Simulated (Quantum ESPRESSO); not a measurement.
# O K ELNES/XANES of K4Br2O (I4/mmm) from DFT, part 4 of 4

What does one-electron theory with a core hole give for the O K edge of K4Br2O (I4/mmm)?

Quantum ESPRESSO 7.5; X-ray absorption near-edge structure, plane-wave PAW LDA, one-electron final states by a Lanczos continued fraction.

So far. Step 7 (Spectrum with FCH, O atom 7): The hole costs E(hole) − E(ground) = 526.68 eV, and the lowest empty level of the hole cell lies at 4.87 eV, which puts the zero at 531.55 eV. One term is added: -8.83 eV, since the hole is spin-paired here and a spin-polarised one costs that much less in the free atom (computed apart). The photon energy is then 522.72 eV.

## Step 11: Cell with FCH, O atom 7

Level of this step: plane-wave PAW DFT, LDA, scalar-relativistic, self-consistent field (Quantum ESPRESSO).

A smaller cell brings the holes closer; here they are 5.1 Å apart.

Changed against the first core-hole run: supercell atoms from 14 to 7.

scf.in reads:

```
&control
   calculation='scf', prefix='x', pseudo_dir='../pp', outdir='tmp', tprnfor=.true.
/
&system
   ibrav=0, nat=7, ntyp=3, nbnd=32
   ecutwfc=50, ecutrho=360
   occupations='fixed'
   tot_charge=1
/
&electrons
   conv_thr=7.0e-08, electron_maxstep=120
   mixing_beta=0.5
/
ATOMIC_SPECIES
Br 1.0 Br.lda-n-kjpaw.UPF
K 1.0 K.lda-spn-kjpaw.UPF
O0 1.0 O.lda-n-kjpaw-1sch.UPF
CELL_PARAMETERS angstrom
  0.00000000 -5.14500000 0.00000000
  -5.14500000 0.00000000 0.00000000
  2.57250000 -2.57250000 -8.26350000
ATOMIC_POSITIONS crystal
Br   0.64610000 0.35390000 0.70780000
Br   0.35390000 0.64610000 0.29220000
K    0.84470000 0.15530000 0.31060000
K    0.15530000 0.84470000 0.68940000
K    0.00000000 0.50000000 0.00000000
K    0.50000000 0.00000000 0.00000000
O0   0.00000000 0.00000000 0.00000000
K_POINTS automatic
4 4 4 0 0 0
```

The run is started by

```console
$ OMP_NUM_THREADS=1 mpirun --oversubscribe --bind-to none -np 4 pw.x -nk 4 -in scf.in > scf.out
```

Log:

```text
     [... banner and references ...]
[banner, memory and clock lines left out]
using ibrav=0 with symmetry is DISCOURAGED, use correct ibrav instead

     G-vector sticks info

     bravais-lattice index     =            0
     lattice parameter (alat)  =       9.7226  a.u.
     unit-cell volume          =    1476.1531 (a.u.)^3
     number of atoms/cell      =            7
     number of atomic types    =            3
     number of electrons       =        56.00
[...]
atom    2 type  1   force =     0.00000000    0.00000000    0.01859200
     atom    3 type  2   force =     0.00000000   -0.00000000   -0.01938108
     atom    4 type  2   force =     0.00000000    0.00000000    0.01938108
     atom    5 type  2   force =     0.00000000    0.00000000    0.00000000
     atom    6 type  2   force =     0.00000000    0.00000000    0.00000000
     atom    7 type  3   force =     0.00000000   -0.00000000   -0.00000000

     Total force =     0.037981     Total SCF correction =     0.000180

     XML data file, charge density, pseudopotentials, collected wavefunctions
[key lines of the parts left out:]
!    total energy              =    -887.23954520 Ry
convergence has been achieved in   9 iterations
```

It took 23 s on 4 MPI ranks of Intel Xeon Platinum 8488C (Sapphire Rapids), shared host; peak memory 0.31 GiB; 92 s of CPU time.

Energy with the hole: -208562.834 eV, cores included.

## Step 12: Spectrum with FCH, O atom 7

Changed against the first core-hole run: supercell atoms from 14 to 7.

xspectra.in reads:

```
&input_xspectra
   calculation='xanes_dipole', edge='K'
   prefix='x', outdir='tmp', xiabs=3, xe0=3.1105
   xonly_plot=.false., x_save_file='xanes.sav'
   xniter=3000, xcheck_conv=20, xerror=0.005
   xcoordcrys=.false., xepsilon(1)=1, xepsilon(2)=0, xepsilon(3)=0
/
&plot
   xnepoint=413, xemin=-10, xemax=45, terminator=.true., cut_occ_states=.true.
   xgamma=0.4
/
&pseudos
   filecore='../O.wfc'
/
&cut_occ
   cut_desmooth=0.1, cut_stepl=0.05, cut_stepu=0.05, cut_ierror=1e-5
/
5 5 5 0 0 0
```

The run is started by

```console
$ OMP_NUM_THREADS=1 mpirun --oversubscribe --bind-to none -np 4 xspectra.x -nk 4 -in xspectra.in > xspectra.out
```

Log:

```text
     [... banner and references ...]
Reading input_file

     calculation: xanes_dipole

     xepsilon  [cartesian coordinates]:   1.000000   0.000000   0.000000

     xonly_plot: FALSE
        => complete calculation: Lanczos + spectrum plot

     filecore (core-wavefunction file): ../O.wfc

     main plot parameters:
        cut_occ_states: TRUE
        gamma_mode:  constant
        -> using xgamma [eV]:  0.40
        xemin [eV]: -10.00
        xemax [eV]:  45.00
        xnepoint:  413
        xe0 [eV]:   3.110500 (energy zero read in input file)

[...]
Results of STEP 1 successfully written in x_save_file
     x_save_file name:
     ->  xanes.sav
     x_save_file version:  2

     ... End STEP 1 ...

     ... Begin STEP 2 ...

     The spectrum is calculated using the following parameters:
        xe0 [eV]:    3.1105
        the occupied states are elimintate from the spectrum
        xemin [eV]: -10.00
        xemax [eV]:  45.00
        xnepoint:  413
        constant broadening parameter [eV]:    0.400
        Core level energy [eV]:  -543.1
         (from electron binding energy of neutral atoms in X-ray data booklet)

     Cross-section successfully written in xanes.dat

     ... End STEP 2 ...

                                END JOB XSpectra
```

The job ended after 2.7 min (4 MPI ranks; peak memory 0.25 GiB; 11 min of CPU time).

| E (eV) | first run | this run |
| --- | --- | --- |
| -2.0 | 0.04 | 0.04 |
| -1.0 | 0.05 | 0.05 |
| 0.0 | 0.09 | 0.09 |
| 1.0 | 0.22 | 0.21 |
| 2.0 | 0.56 | 0.63 |
| 3.0 | 1.28 | 1.29 |
| 4.0 | 1.31 | 1.28 |
| 5.0 | 1.18 | 1.07 |
| 6.0 | 1.60 | 1.62 |
| 7.0 | 1.71 | 2.73 |
| 8.0 | 1.77 | 1.04 |
| 9.0 | 0.76 | 0.63 |
| 10.0 | 1.12 | 0.71 |
| 11.0 | 0.98 | 0.85 |
| 12.0 | 0.89 | 0.96 |
| 13.0 | 0.96 | 1.19 |
| 14.0 | 1.20 | 1.40 |
| 15.0 | 0.85 | 0.74 |
| 16.0 | 0.79 | 0.85 |
| 17.0 | 0.73 | 0.68 |
| 18.0 | 0.72 | 0.76 |
| 19.0 | 0.88 | 0.93 |
| 20.0 | 0.86 | 0.90 |
| 21.0 | 1.15 | 1.19 |
| 22.0 | 1.21 | 1.06 |
| 23.0 | 1.06 | 0.92 |
| 24.0 | 0.88 | 0.95 |
| 25.0 | 0.94 | 0.84 |
| 26.0 | 0.96 | 0.90 |
| 27.0 | 0.97 | 0.97 |
| 28.0 | 0.96 | 0.98 |
| 29.0 | 0.92 | 0.95 |
| 30.0 | 0.86 | 0.86 |
| 31.0 | 0.78 | 0.80 |
| 32.0 | 0.88 | 0.80 |

The scaled spectrum changes by 22 % r.m.s. The highest intensity below 16 eV goes from 6.6 eV (2.02) to 6.9 eV (2.78).

The photon energy of the zero moves by +0.10 eV.

## Step 13: What came out

```
absorber and edge                               : O K, atom 7 of the ground-state input (counted from 1)
surroundings                                    : 6 K at 2.57 Å (octahedral, site symmetry 4/mmm)
highest intensity below 16 eV                   : 6.6 eV above the zero, height 2.02
photon energy of the zero, with the added terms : 522.7 eV (raw 531.5 eV; LDA puts this hole about 4 eV below PBE, itself good to a few eV)
```

The O K edge of atom 7, with 6 K at 2.57 Å (octahedral, site symmetry 4/mmm), has its highest intensity of the first 16 eV at 6.6 eV above the zero, near 529 eV in photon energy (LDA puts this hole about 4 eV below PBE, itself good to a few eV), 2.0 times the mean level of the first 20 eV (Lorentzian half width 0.4 eV). Changing the supercell atoms from 14 to 7 alters the shape by 22 % r.m.s., a modest effect on the whole. At the O K edge of atom 7 polarisation matters most near 6.6 eV, where the curves differ by 2.3 on this scale. Lifetime broadening is put in by hand, and intensities beyond about 20 eV depend on it and on the partial waves. The structure is a published determination, not relaxed.

[Banner, clock and machine lines of the logs are left out without a mark of their own.]

[Logs are printed without paths, hosts, clocks, repeated set-up lines and the standing remarks that a program may print on its own settings, such as how far it seeks lower states.]

[Hosts, paths, dates, database ids (printed as entryN), source tags and the programs' standing remarks are cut or masked in the printed files.]

[Lists of maxima count a maximum above −3 eV only where it reaches 4 % of the highest in the window and stands out from its surroundings by 2 % of it (1.5 % where it reaches 55 %); shoulders and weaker maxima are passed over, and of the rest the first, up to two pre-edge ones and the few strongest are named.]
